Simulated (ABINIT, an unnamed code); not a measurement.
# Excitons of RbHO (P2_1/m) on ever denser meshes, part 3 of 3

How far does the k mesh set the exciton binding of RbHO (P2_1/m)?

ABINIT 10.8.3 and the unnamed code; LDA and many-body steps on it, plane waves. Known limits of the many-body steps: not at the basis limit; no spin-orbit coupling; coarse k mesh; bindings not settled in the k mesh.

So far. Step 8 (Dielectric constant by perturbation theory): The field response gives a mean ε∞ of 2.57, which the model screening below takes as its input. Step 10 (Empty states on the mesh, 4×4×2 mesh, 34 bands): On this mesh the gap is 3.385 eV.

## (12) Empty states on the mesh, 4×4×4 mesh, 34 bands

This step: DFT, LDA, plane waves, norm-conserving pseudopotentials.

File run.abi:

```
acell 3*1.0 Angstrom
rprim 
  4.172359117500 0.000000000000 0.000000000000
  0.000000000000 4.156202050000 0.000000000000
  -1.455681873500 0.000000000000 5.771725941300
ntypat 3
znucl 37 1 8
natom 6
typat 1 1 2 2 3 3
xred 
  0.173336760000 0.250000000000 0.288281310000
  0.826663240000 0.750000000000 0.711718690000
  0.477848900000 0.250000000000 0.922349690000
  0.522151100000 0.750000000000 0.077650310000
  0.329041530000 0.250000000000 0.769892590000
  0.670958470000 0.750000000000 0.230107410000
pp_dirpath "pseudos"
pseudos "Rb.upf, H.upf, O.upf"
ecut 36
ngkpt 4 4 4
nshiftk 1
shiftk 0.11 0.21 0.31
kptopt 3
chksymbreak 0
iscf -2
irdden 1
istwfk *1
nband 34
nbdbuf 4
tolwfr 1e-09
nstep 60
prtvol 0
indata_prefix "in"
outdata_prefix "out"
tmpdata_prefix "tmp"
```

Launch:

```
> OMP_NUM_THREADS=1 mpirun -n 4 abinit run.abi > log
```

Numbers of over 12 decimals in the logs are rounded to 6 here.

The log of the run:

```text
.Version 10.8.3 of ABINIT. v10.8.2 released Aug 2026.

 Symmetries : space group P2_1/m (# 11); Bravais mP (primitive monocl.)
[... echo of the input left out ...]
== DATASET  1 ==================================================================
-   mpi_nproc: 4, omp_nthreads: 1 (-1 if OMP is not activated)

--- !DatasetInfo
iteration_state: {dtset: 1, }
dimensions: {natom: 6, nkpt: 64, mband: 34, nsppol: 1, nspinor: 1, nspden: 1, mpw: 6993, }
cutoff_energies: {ecut:  36.0, pawecutdg:  -1.0, }
[...]
0.10619    0.17905    0.24319    0.25278    0.26497    0.28915    0.29888    0.34620
   0.35058    0.36633    0.37828    0.38961    0.43550    0.46525    0.49042    0.52188
   0.57152    0.59280
 prteigrs : prtvol=0 or 1, do not print more k-points.

== END DATASET(S) ==============================================================
================================================================================

 -outvars: echo values of variables after computation  --------
            nband          34
             nkpt          64
          spgroup          11
 [... the other variables as echoed above ...]

 Calculation completed.
```

This step gave:

```
gap                                                           : 3.185 eV
k of the valence top                                          : 0.0275, 0.0525, -0.4225
k of the conduction bottom                                    : 0.0275, 0.0525, 0.0775
least direct gap                                              : 3.241 eV
k points computed                                             : 64
lowest point of the top converged band, above the valence top : 12.03 eV
```

On this mesh the gap is 3.185 eV.

## (13) Denser, shifted k mesh (4×4×4)

This step: Bethe-Salpeter equation on LDA with a scissors shift, plane waves, norm-conserving pseudopotentials.

run.abi, as its differences from that of step 12:

```diff
@@ -24,10 +24,23 @@
 chksymbreak 0
-iscf -2
+istwfk *1
+occopt 1
+irdwfk 1
+optdriver 99
+bs_calctype 1
+mbpt_sciss 2.513 eV
+bs_loband 11
+nband 22
+bs_exchange_term 1
+bs_coulomb_term 21
+bs_coupling 0
+bs_algorithm 2
+bs_freq_mesh 0 12 0.1 eV
+zcut 0.15 eV
+ecuteps 3
+ecutwfn 18
+inclvkb 2
+mdf_epsinf 2.56
 irdden 1
-istwfk *1
-nband 34
-nbdbuf 4
-tolwfr 1e-09
-nstep 60
-prtvol 0
+bs_haydock_niter 300
+bs_haydock_tol -0.02 0
 indata_prefix "in"
```

The log of the run:

```text
.Version 10.8.3 of ABINIT. v10.8.2 released Aug 2026.

 Symmetries : space group P2_1/m (# 11); Bravais mP (primitive monocl.)
[... echo of the input left out ...]
== DATASET  1 ==================================================================
-   mpi_nproc: 4, omp_nthreads: 1 (-1 if OMP is not activated)

--- !DatasetInfo
iteration_state: {dtset: 1, }
dimensions: {natom: 6, nkpt: 64, mband: 22, nsppol: 1, nspinor: 1, nspden: 1, mpw: 2482, }
cutoff_energies: {ecut:  18.0, pawecutdg:  -1.0, }
[...]
0.1000   1.7807   0.0006   1.5640   0.0002   1.7374   0.0005
   0.2000   1.7814   0.0013   1.5642   0.0004   1.7380   0.0011
[...]
0.8000   1.7946   0.0055   1.5684   0.0017   1.7487   0.0044
   0.9000   1.7985   0.0062   1.5696   0.0019   1.7519   0.0050

== END DATASET(S) ==============================================================
================================================================================

 -outvars: echo values of variables after computation  --------
           etotal      0.0000000000E+00
            nband          22
             nkpt          64
          spgroup          11
 [... the other variables as echoed above ...]

 Calculation completed.
```

Numbers from this step:

```yaml
direct_gap_of_the_transition_levels: 5.754 eV
transitions_in_the_window: 2304
coulomb_term_of_one_mesh_cell: 0.8592 eV
```

The ε₂ has structure finer than the step of the table below, so its rows give means over 0.5 eV, whole bins alone (the curve runs from 0 to 11.9 eV). Peaks (eV: height): BSE 4.60: 2.02, 6.90: 1.67, 8.20: 1.93, 10.40: 1.07; no electron-hole interaction 9.60: 1.85, 11.60: 1.33; Kohn-Sham, no shift 7.10: 1.85, 9.10: 1.34.

Mean over the three Cartesian directions of q; broadening 0.15 eV; transition window only. Limits: finite bands, cutoff and mesh; no spin-orbit coupling; coarse k mesh; exciton not shown settled in the k mesh. The ε₂ by photon energy; means over each step:

| photon energy (eV) | BSE | no electron-hole interaction | Kohn-Sham, no shift |
| --- | --- | --- | --- |
| 0.5 | 0.00277 | 0.00107 | 0.00341 |
| 1.0 | 0.00581 | 0.00219 | 0.00727 |
| 1.5 | 0.00952 | 0.00342 | 0.0124 |
| 2.0 | 0.0145 | 0.00483 | 0.0205 |
| 2.5 | 0.0222 | 0.00652 | 0.0386 |
| 3.0 | 0.0357 | 0.00868 | 0.149 |
| 3.5 | 0.0664 | 0.0116 | 0.375 |
| 4.0 | 0.186 | 0.0160 | 0.398 |
| 4.5 | 1.27 | 0.0234 | 0.690 |
| 5.0 | 1.36 | 0.0406 | 0.866 |
| 5.5 | 0.709 | 0.145 | 1.04 |
| 6.0 | 0.443 | 0.377 | 1.27 |
| 6.5 | 0.953 | 0.394 | 1.41 |
| 7.0 | 1.49 | 0.688 | 1.75 |
| 7.5 | 1.40 | 0.861 | 1.48 |
| 8.0 | 1.70 | 1.03 | 0.994 |
| 8.5 | 1.27 | 1.26 | 1.07 |
| 9.0 | 0.834 | 1.41 | 1.26 |
| 9.5 | 0.690 | 1.74 | 0.933 |
| 10.0 | 0.783 | 1.50 | 0.698 |
| 10.5 | 0.937 | 0.999 | 0.676 |
| 11.0 | 0.615 | 1.07 | 0.533 |
| 11.5 | 0.449 | 1.26 | 0.326 |

## (14) Window without empty bands

run.abi, as its differences from that of step 13:

```diff
@@ -19,6 +19,6 @@
 ecut 36
-ngkpt 4 4 4
+ngkpt 2 2 2
 nshiftk 1
-shiftk 0.11 0.21 0.31
-kptopt 3
+shiftk 0 0 0
+kptopt 1
 chksymbreak 0
@@ -30,17 +30,14 @@
 mbpt_sciss 2.513 eV
-bs_loband 11
-nband 22
+bs_loband 13
+nband 16
 bs_exchange_term 1
-bs_coulomb_term 21
+bs_coulomb_term 11
 bs_coupling 0
-bs_algorithm 2
-bs_freq_mesh 0 12 0.1 eV
+bs_algorithm 1
+bs_freq_mesh 0 9 0.05 eV
 zcut 0.15 eV
-ecuteps 3
+ecuteps 3.6
 ecutwfn 18
 inclvkb 2
-mdf_epsinf 2.56
-irdden 1
-bs_haydock_niter 300
-bs_haydock_tol -0.02 0
+irdscr 1
 indata_prefix "in"
```

The log of the run:

```text
.Version 10.8.3 of ABINIT. v10.8.2 released Aug 2026.

 Symmetries : space group P2_1/m (# 11); Bravais mP (primitive monocl.)
================================================================================
 Values of the parameters that define the memory need of the present run
     intxc =       0    ionmov =       0      iscf =       7    lmnmax =       6
     lnmax =       6     mgfft =      45  mpssoang =       3    mqgrid =    3001
     natom =       6  nloc_mem =       1    nspden =       1   nspinor =       1
    nsppol =       1      nsym =       4    n1xccc =    2501    ntypat =       3
    occopt =       1   xclevel =       1
-    mband =          16        mffmem =           1         mkmem =           2
       mpw =        2483          nfft =       46080          nkpt =           8
================================================================================
  Rough estimation (10% accuracy) of disk space for files :
================================================================================

--------------------------------------------------------------------------------
------------- Echo of variables that govern the present computation ------------
--------------------------------------------------------------------------------
 -outvars: echo values of preprocessed input variables --------
            acell      1.8897261259E+00  1.8897261259E+00  1.8897261259E+00 Bohr

     bs_algorithm           1
     bs_freq_mesh      0.00000000E+00  3.30743900E-01  1.83746611E-03 Hartree
        bs_loband          13
      chksymbreak           0
             ecut      1.80000000E+01 Hartree
          ecuteps      3.60000000E+00 Hartree
          ecutwfn      1.80000000E+01 Hartree
-          fftalg         312
           irdscr           1
[...]
12 -1012 1 -1 1180                            pspcod,pspxc,lmax,lloc,mmax
     nproj     2     1     0
  pspatm : epsatm=    0.35439867
         --- l  ekb(1:nproj) -->
[...]
1   -0.275071
 pspatm: atomic psp has been read  and splines computed

- O Generated using ONCVPSP code by D. R. Hamann
-  8.00000   6.00000  201201                  znucl, zion, pspdat
12 -1012 2 -1 926                             pspcod,pspxc,lmax,lloc,mmax
     nproj     2     2     1
  pspatm : epsatm=    6.27558587
         --- l  ekb(1:nproj) -->
             0    6.026028    0.816167
             1   -4.798959   -1.172522
             2   -1.033686
 pspatm: atomic psp has been read  and splines computed

   2.62790012E+03                                ecore*ucvol(ha*bohr**3)
--------------------------------------------------------------------------------

 ==== K-mesh for the wavefunctions ====
 Number of points in the irreducible wedge :     8
 Reduced coordinates and weights :

     1)     0.00000000E+00  0.00000000E+00  0.00000000E+00       0.12500
     2)     5.00000000E-01  0.00000000E+00  0.00000000E+00       0.12500
     3)     0.00000000E+00  5.00000000E-01  0.00000000E+00       0.12500
[...]
Together with  4 symmetry operations and time-reversal symmetry
 yields     8 points in the full Brillouin Zone.

 ==== Q-mesh for the screening function ====
 Number of points in the irreducible wedge :     8
 Reduced coordinates and weights :

[...]
7)     0.00000000E+00  5.00000000E-01  5.00000000E-01       0.12500
     8)     5.00000000E-01  5.00000000E-01  5.00000000E-01       0.12500

 Together with  4 symmetry operations and time-reversal symmetry
 yields     8 points in the full Brillouin Zone.

--- !ERROR
message: |
    BSp%nbnds cannot be smaller than homo
    while BSp%nbnds = 16 and Dtset%nelect =    32.00

--- !ERROR
message: |
    BSp%nbnds cannot be smaller than homo
    while BSp%nbnds = 16 and Dtset%nelect =    32.00

--- from the log ---
BSp%nbnds cannot be smaller than homo
    while BSp%nbnds = 16 and Dtset%nelect =    32.00
```

The run stopped with an error.

The program's words: BSp%nbnds cannot be smaller than homo while BSp%nbnds = 16 and Dtset%nelect =    32.00

The fault put into this input: window without empty bands.

## (15) The runs together

| run | mesh | transitions | broadening (eV) | direct gap (eV) | lowest state (eV) | binding (eV) | mesh cell's term (eV) | tallest peak (eV) | height |
| --- | --- | --- | --- | --- | --- | --- | --- | --- | --- |
| excitons | 2×2×2 | 288 | 0.15 | 5.575 | 3.965 | 1.611 | 1.739 | 4.00 | 3.07 |
| triplet (no exchange term) | 2×2×2 | 96 | 0.15 | 5.575 | 3.917 | 1.658 | 1.739 | - | - |
| beyond Tamm-Dancoff | 2×2×2 | 96 | 0.15 | 5.575 | 3.990 | 1.585 | 1.739 | 4.00 | 2.82 |
| model screening | 2×2×2 | 288 | 0.15 | 5.575 | - | - | 1.718 | 4.00 | 3.02 |
| denser, shifted k mesh (4×4×2) | 4×4×2 | 1152 | 0.15 | 5.930 | - | - | 1.082 | 4.70 | 2.07 |
| denser, shifted k mesh (4×4×4) | 4×4×4 | 2304 | 0.15 | 5.754 | - | - | 0.859 | 4.60 | 2.02 |

## (16) Outcome

```
excitons                       : lowest state 3.965 eV (not settled in the k mesh)
triplet (no exchange term)     : lowest state 3.917 eV (not settled in the k mesh)
beyond Tamm-Dancoff            : lowest state 3.990 eV (not settled in the k mesh)
model screening                : tallest peak 4.0 eV
denser, shifted k mesh (4×4×2) : tallest peak 4.7 eV
denser, shifted k mesh (4×4×4) : tallest peak 4.6 eV
```

What this shows: On the 2×2×2 mesh the lowest exciton lies at 3.965 eV, 1.611 eV below the direct gap; one cell of the mesh carries a screened Coulomb term of 1.74 eV by a cubic estimate, rough for this lattice, so this binding is not shown settled. Triplet (no exchange term), against «excitons (2×2×2)»: the lowest state moves by −0.048 eV (keys changed: bs_loband, nband, bs_exchange_term and bs_freq_mesh). Triplets are dark. Beyond Tamm-Dancoff, against «excitons (2×2×2)»: the lowest state moves by +0.025 eV (keys changed: bs_loband, nband, bs_coupling and bs_freq_mesh). Model screening, against «excitons (2×2×2)»: the tallest peak stays (keys changed: bs_coulomb_term, bs_algorithm, irdscr, mdf_epsinf, irdden, bs_haydock_niter and bs_haydock_tol). Denser, shifted k mesh (4×4×2), against «model screening (2×2×2)»: the tallest peak goes from 4.00 eV to 4.70 eV (keys changed: ngkpt, shiftk, kptopt and ecuteps). Denser, shifted k mesh (4×4×4), against «denser, shifted k mesh (4×4×2)»: the tallest peak goes from 4.70 eV to 4.60 eV (keys changed: ngkpt). For «beyond Tamm-Dancoff» the program prints the energy to 0.01 eV alone, so further digits and smaller shifts mean nothing. A rigid shift treats all transitions alike. In the G0W0 table the openings from the upper filled bands to the empty bands at the same k run from +2.52 to +2.82 eV (median +2.67), where the shift is +2.51 eV, so peaks stand off by such differences. Lines within a few meV of each other can be one level split by numerical noise, or distinct levels. Screening is static and electronic alone, and only transitions inside the band window count. The 2×2×2 mesh is coarse for this cell, which bears on the long-range parts of exchange and screening. The many-body steps are scalar-relativistic: spin-orbit coupling is not in them.

[Paths, hosts, dates, memory and timing lines, banners, echoed tables and standing remarks are left out of the program output.]

[Logs are printed without paths, hosts, clocks, repeated set-up lines and the standing remarks that a program may print on its own settings, such as how far it seeks lower states.]

[Runs of the session that timed out or met a known fault of the program may be left out.]

[Hosts, paths, dates, database ids (printed as entryN), source tags and the programs' standing remarks are cut or masked in the printed files.]

[G0W0 gaps are taken among the corrected bands and points alone; a level outside them can change the order at an edge.]

[Where the unnamed code stands beside ABINIT at settings called matched, ABINIT's density can come from a denser mesh and the files from another edition; pairs whose starting gaps differed by over 0.03 eV were left out, so agreement reads better than it is.]
